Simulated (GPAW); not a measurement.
Consider LiPd (P-6m2).

```xyz
2
Lattice="2.7673 0.0000 0.0000 -1.3837 2.3966 0.0000 0.0000 0.0000 4.1306" Properties=species:S:1:pos:R:3 pbc="T T T"
Pd    0.0000    1.5977    2.0653
Li    0.0000    0.0000    0.0000
```

Absorber: atom 2, with 6 Pd at 2.61 Å and 6 Li at 2.77 Å (anticuboctahedral, as in hcp, site symmetry -6m2). Method: GPAW, LDA, excited-electron core hole (neutral cell), 24-atom cell with 6.9 Å between holes, 3×3×3 k points, dipole transitions, Gaussian full width 0.9 eV up to 4 eV, rising linearly to 3.5 eV at 25 eV.

Question: Where do the maxima of the Li K edge fall?

Main maxima up to 24 eV above the zero (height): 1.0 eV (1.65), 2.8 eV (0.89), 6.4 eV (1.40), 7.6 eV (1.42), 10.7 eV (1.83) and 15.0 eV (0.75). A K edge sees empty p states on the absorber. The total-energy difference is 56.34 eV. One term is added: -3.34 eV, since the hole is spin-paired here and a spin-polarised one costs that much less in the free atom (computed apart). The photon energy is then 53.00 eV. The tabulated edge of the element is 54.7 eV. The functional leaves an error in such absolute values: in the free atom LDA prices this hole 1.0 eV below PBE (computed apart), and PBE is itself good to a few eV.

The Li K spectrum (energy from the lowest empty level; intensity scaled to a mean of 1 over the first 20 eV; polarised curves are means over the symmetry-equivalent atoms):

| E (eV) | isotropic | ε ⊥ c | ε ∥ c |
| --- | --- | --- | --- |
| -2.0 | 0.00 | 0.00 | 0.00 |
| -1.5 | 0.00 | 0.00 | 0.00 |
| -1.0 | 0.00 | 0.00 | 0.00 |
| -0.5 | 0.08 | 0.10 | 0.03 |
| 0.0 | 0.45 | 0.55 | 0.25 |
| 0.5 | 1.15 | 1.39 | 0.69 |
| 1.0 | 1.65 | 1.98 | 0.99 |
| 1.5 | 1.16 | 1.34 | 0.81 |
| 2.0 | 0.83 | 0.88 | 0.72 |
| 2.5 | 0.84 | 0.80 | 0.93 |
| 3.0 | 0.87 | 0.84 | 0.95 |
| 3.5 | 0.64 | 0.66 | 0.58 |
| 4.0 | 0.61 | 0.63 | 0.57 |
| 4.5 | 0.70 | 0.73 | 0.65 |
| 5.0 | 0.55 | 0.58 | 0.49 |
| 5.5 | 0.85 | 0.90 | 0.76 |
| 6.0 | 1.31 | 1.45 | 1.02 |
| 6.5 | 1.40 | 1.53 | 1.14 |
| 7.0 | 1.37 | 1.40 | 1.31 |
| 7.5 | 1.42 | 1.40 | 1.47 |
| 8.0 | 1.36 | 1.38 | 1.33 |
| 8.5 | 1.25 | 1.28 | 1.20 |
| 9.0 | 1.22 | 1.18 | 1.32 |
| 9.5 | 1.30 | 1.16 | 1.58 |
| 10.0 | 1.55 | 1.38 | 1.88 |
| 10.5 | 1.80 | 1.69 | 2.00 |
| 11.0 | 1.80 | 1.78 | 1.82 |
| 11.5 | 1.58 | 1.59 | 1.57 |
| 12.0 | 1.33 | 1.29 | 1.40 |
| 12.5 | 1.09 | 1.01 | 1.25 |
| 13.0 | 0.87 | 0.78 | 1.07 |
| 13.5 | 0.74 | 0.65 | 0.91 |
| 14.0 | 0.71 | 0.65 | 0.82 |
| 14.5 | 0.73 | 0.70 | 0.80 |
| 15.0 | 0.75 | 0.72 | 0.81 |
| 15.5 | 0.73 | 0.68 | 0.82 |
| 16.0 | 0.68 | 0.63 | 0.79 |
| 16.5 | 0.65 | 0.62 | 0.70 |
| 17.0 | 0.63 | 0.65 | 0.60 |
| 17.5 | 0.64 | 0.71 | 0.50 |
| 18.0 | 0.66 | 0.76 | 0.45 |
| 18.5 | 0.65 | 0.77 | 0.43 |
| 19.0 | 0.64 | 0.74 | 0.43 |
| 19.5 | 0.61 | 0.70 | 0.44 |
| 20.0 | 0.59 | 0.65 | 0.45 |
| 20.5 | 0.56 | 0.61 | 0.47 |
| 21.0 | 0.54 | 0.57 | 0.48 |
| 21.5 | 0.52 | 0.55 | 0.48 |
| 22.0 | 0.51 | 0.52 | 0.47 |
| 22.5 | 0.49 | 0.51 | 0.46 |
| 23.0 | 0.48 | 0.49 | 0.44 |
| 23.5 | 0.47 | 0.48 | 0.44 |
| 24.0 | 0.46 | 0.46 | 0.45 |
| 24.5 | 0.45 | 0.45 | 0.47 |
| 25.0 | 0.46 | 0.43 | 0.51 |
| 25.5 | 0.47 | 0.42 | 0.55 |
| 26.0 | 0.48 | 0.42 | 0.59 |
| 26.5 | 0.49 | 0.43 | 0.62 |
| 27.0 | 0.50 | 0.44 | 0.63 |
| 27.5 | 0.52 | 0.46 | 0.64 |
| 28.0 | 0.53 | 0.48 | 0.64 |
| 28.5 | 0.55 | 0.50 | 0.65 |
| 29.0 | 0.57 | 0.52 | 0.67 |
| 29.5 | 0.59 | 0.54 | 0.69 |
| 30.0 | 0.61 | 0.56 | 0.70 |
| 30.5 | 0.63 | 0.58 | 0.71 |
| 31.0 | 0.63 | 0.60 | 0.70 |
| 31.5 | 0.63 | 0.62 | 0.66 |
| 32.0 | 0.62 | 0.62 | 0.62 |

The mesh is coarse (0.30 Å⁻¹ between points), so small maxima may be mesh ripples. The structure is a published determination, not relaxed.

Measured cost of the runs behind these results (GPAW, LDA, LiPd, cutoff 500 eV), all on 4 MPI ranks of Arm Neoverse V1, shared host:

| run | atoms | k-mesh | spectrum's k-mesh | empty bands | core hole | wall time |
| --- | --- | --- | --- | --- | --- | --- |
| SCF | 2 | 10×10×6 | – | – | – | 7 s |
| core-level spectrum | 24 | 3×3×3 | 3×3×3 | 258 | XCH | 5.6 min |

[Banner, clock and machine lines of the logs are left out without a mark of their own.]

[Logs are printed without paths, hosts, clocks, repeated set-up lines and the standing remarks that a program may print on its own settings, such as how far it seeks lower states.]

[Hosts, paths, dates, database ids (printed as entryN), source tags and the programs' standing remarks are cut or masked in the printed files.]

[Lists of maxima count a maximum above −3 eV only where it reaches 4 % of the highest in the window and stands out from its surroundings by 2 % of it (1.5 % where it reaches 55 %); shoulders and weaker maxima are passed over, and of the rest the first, up to two pre-edge ones and the few strongest are named.]
